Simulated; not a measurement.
# SrMn2P2: which magnetic order is lowest, part 2 of 2

A self-consistent run ends on one state, which hangs on the start. Several orders of SrMn2P2 are therefore started and their energies compared.

Plane-wave spin-polarised DFT; first run at PBEsol; each input names its own settings.

So far, largest site moment (μB): step 2 (order 1, typed as ferro ++) 1.89; step 3 (start 2: antiferro +−) 2.39; step 4 (order 3, typed as antiferro q=(0,1/2,1/2) +−−+) 2.11; step 5 (start 4: antiferro q=(0,1/2,0) +−−+) 2.11.

## Step 6: Run 5 (antiferro q=(0,0,1/2) +−+−)

Level of this step: PBEsol; plane-wave spin-polarised DFT, collinear, default PAW files, self-consistent single point.

The cell is doubled to 10 atoms to hold this order.

This run holds the same structure in another cell (b 7.703 → 3.852 Å, c 7.126 → 14.251 Å).

input.yaml

```yaml
crystal:
  lattice:
    - [3.8517263772, 0.0, 0.0]
    - [-1.9258631886, 3.3356928911, 0.0]
    - [0.0, 0.0, 14.251494]
  atoms:
    - { symbol: Sr, position: [0.0, 0.0, 0.0] }
    - { symbol: Sr, position: [0.0, 0.0, 0.5] }
    - { symbol: Mn, position: [0.66666667, 0.33333333, 0.193887], spin: 3.5 }
    - { symbol: Mn, position: [0.66666667, 0.33333333, 0.693887], spin: -3.5 }
    - { symbol: Mn, position: [0.33333333, 0.66666667, 0.306113], spin: 3.5 }
    - { symbol: Mn, position: [0.33333333, 0.66666667, 0.806113], spin: -3.5 }
    - { symbol: P, position: [0.66666667, 0.33333333, 0.3529705] }
    - { symbol: P, position: [0.66666667, 0.33333333, 0.8529705] }
    - { symbol: P, position: [0.33333333, 0.66666667, 0.1470295] }
    - { symbol: P, position: [0.33333333, 0.66666667, 0.6470295] }
magnetization:
  spin_polarized: true
kpoints:
  mp_grid: { grid: [14, 14, 3] }
hamiltonian:
  xc: pbesol
scf:
  occupations: { method: fermi_dirac, width: 0.15 }
  lower_state_search: "off"
checkpoint:
  write: ground.run
  compress: false
  write_wavefunctions: false
  write_every: 100000
```

Launch:

```
$ dft run input.yaml --threads 8 --pin off --max-ram 15360MiB --backend cpu --events-out ev --progress --plain --runs-dir out
```

Numbers of over 12 decimals in the logs are rounded to 6 here.

Output:

```text
[...]
Crystal: 10 atoms, lattice volume = 183.106 Å³
Basis set: ecut = 420 eV, 3587 PW (Γ)
Bands: 70, of which v1, the nominal top of the filled ones, is band 50 counted from 1 (49 counted from 0)
Symmetry: 12 space group operations
[...]
k-points: 64 of 588
[...]
Starting moments: Σ|m| = 14 μB on 4 of 10 sites
[...]
Free energy (F): -25426.306632 eV
[...]
Internal energy: -25425.751599 eV  (E = F + TS)
E sigma→0 (E₀):  -25426.029115 eV
Entropy (-TS):   -0.555032 eV (-55.503 meV/atom)
Fermi energy:    10.796542 eV
[...]
[key lines of the parts left out:]
SCF converged after 12 iterations
Magnetization: 0.0000 μB (50.0000 up, 50.0000 down)
```

The job ended after 7.8 s (8 threads of Arm Neoverse V1, shared host; peak memory 1.5 GiB).

The run ends antiferromagnetic, with moments up to 1.92 μB, 2.58 meV an atom below the first run in free energy.

## Step 7: Start 6: antiferro q=(0,1/2,1/2) +−+−

This order needs a doubled cell of 10 atoms.

input.yaml, the sections that differ from step 6:

```yaml
crystal:
  lattice:
    - [3.8517263772, 0.0, 0.0]
    - [-3.8517263772, 6.6713857822, 0.0]
    - [-1.9258631886, 3.3356928911, 7.125747]
  atoms:
    - { symbol: Sr, position: [0.0, 0.0, 0.0] }
    - { symbol: Sr, position: [0.0, 0.5, 0.0] }
    - { symbol: Mn, position: [0.66666667, 0.972779665, 0.387774], spin: 3.5 }
    - { symbol: Mn, position: [0.66666667, 0.472779665, 0.387774], spin: -3.5 }
    - { symbol: Mn, position: [0.33333333, 0.027220335, 0.612226], spin: 3.5 }
    - { symbol: Mn, position: [0.33333333, 0.527220335, 0.612226], spin: -3.5 }
    - { symbol: P, position: [0.66666667, 0.813696165, 0.705941] }
    - { symbol: P, position: [0.66666667, 0.313696165, 0.705941] }
    - { symbol: P, position: [0.33333333, 0.186303835, 0.294059] }
    - { symbol: P, position: [0.33333333, 0.686303835, 0.294059] }
kpoints:
  mp_grid: { grid: [13, 13, 13] }
# magnetization, hamiltonian, scf, checkpoint: as in step 6
```

Output:

```text
[...]
Crystal: 10 atoms, lattice volume = 183.106 Å³
Basis set: ecut = 420 eV, 3595 PW (Γ)
Bands: 70, of which v1, the nominal top of the filled ones, is band 50 counted from 1 (49 counted from 0)
Symmetry: 4 space group operations
[...]
k-points: 595 of 2197
[...]
Starting moments: Σ|m| = 14 μB on 4 of 10 sites
[...]
Per-site moments (μB) at R_I (Å): [(-0.016056, 1.260383), (0.016056, 1.260383), (2.039940, 0.935211), (-2.039940, 0.935211), (2.039940, 0.935211), (-2.039940, 0.935211), (-0.039445, 0.935211), (0.039445, 0.935211), (-0.039445, 0.935211), (0.039445, 0.935211)]
Free energy (F): -25426.210344 eV
[...]
Internal energy: -25425.602974 eV  (E = F + TS)
E sigma→0 (E₀):  -25425.906659 eV
Entropy (-TS):   -0.607370 eV (-60.737 meV/atom)
Fermi energy:    10.780364 eV
[...]
[key lines of the parts left out:]
SCF converged after 13 iterations
Magnetization: 0.0000 μB (50.0000 up, 50.0000 down)
```

Elapsed: 78 s, on 8 threads; peak memory 7.1 GiB.

The run ends antiferromagnetic, with moments up to 2.04 μB, 7.05 meV an atom above the first run in free energy.

## Step 8: Energies of the orders

Lowest of the starts tried; no proof of the ground state. Ranking, by row:

```csv
typed order,final state,order kept,energy over the lowest (meV an atom),energy (meV a magnetic atom),largest moment (μB),net moment (μB a cell),atoms
antiferro +-,antiferromagnetic,yes,0,0,2.393,0,5
"antiferro q=(0,0,1/2) +-+-",antiferromagnetic,yes,15,37.49,1.917,0,10
ferro ++,ferromagnetic,yes,17.58,43.94,1.892,3.97,5
"antiferro q=(0,1/2,0) +--+",antiferromagnetic,yes,21.57,53.92,2.114,0,10
"antiferro q=(0,1/2,1/2) +--+",antiferromagnetic,yes,21.84,54.6,2.115,0,10
"antiferro q=(0,1/2,1/2) +-+-",antiferromagnetic,yes,24.63,61.56,2.04,0,10
```

## Step 9: Do the couplings give these energies?

Couplings from a run on the lowest state (constrained moments), the nearest shells, then any above a tenth of the largest J:

```csv
pair,distance (Å),mean J (meV),range within the shell (meV)
Mn–Mn,2.74,-18.2,0
Mn–Mn,3.85,-2.31,0
Mn–Mn,4.73,3.48,0
Mn–Mn,5.96,-0.922,0
Mn–Mn,6.10,-0.734,0
Mn–Mn,6.67,-0.183,0
Mn–Mn,7.09,-0.229,0
Mn–Mn,7.13,-0.501,0
```

With E = −Σ J e·e over ordered pairs, summed pair by pair out to 11.85 Å, the orders cost (meV a magnetic atom):

```csv
typed order,self-consistent,from the couplings
antiferro +-,0.0,0.0
"antiferro q=(0,0,1/2) +-+-",37.5,96.9
ferro ++,43.9,106.4
"antiferro q=(0,1/2,0) +--+",53.9,5.6
"antiferro q=(0,1/2,1/2) +--+",54.6,4.7
"antiferro q=(0,1/2,1/2) +-+-",61.6,59.8
```

## Step 10: What came out

```
lowest state found                : antiferromagnetic (typed antiferro +−)
largest site moment in that state : 2.39 μB
net moment a cell in that state   : 0 μB
next state                        : antiferromagnetic, 37.5 meV a magnetic atom higher
```

What this shows: Of the runs that finished, the antiferromagnetic state from the start «antiferro +−» lies lowest, with moments up to 2.39 μB, 37 meV a magnetic atom below the next, another antiferromagnetic state. The couplings rank the orders otherwise than the self-consistent runs; why was not tested.

Caveats: The k meshes of the cells are not all equivalent, which blurs small differences. Only free energies at a smearing of 0.15 eV are compared; with states at the Fermi level the differences shift at zero width. Only 6 distinct collinear end states were compared; further patterns, canted and longer-period orders are not in the ranking. The cell is a computed entry of a database, at its computed volume; whether it is the phase that this substance takes at low temperature was not checked, so the results belong to this structure alone. The program's own search for lower states was off in the run that this rests on.

[Logs and program files are shortened in this print: banners, set-up blocks, solver, clock and traceback lines can be left out without a mark of their own.]

[Logs are printed without paths, hosts, clocks, repeated set-up lines and the standing remarks that a program may print on its own settings, such as how far it seeks lower states.]

[Hosts, paths, dates, database ids (printed as entryN), source tags and the programs' standing remarks are cut or masked in the printed files.]

[Where a cell is said to come from a database of computed structures, the database is the Materials Project.]
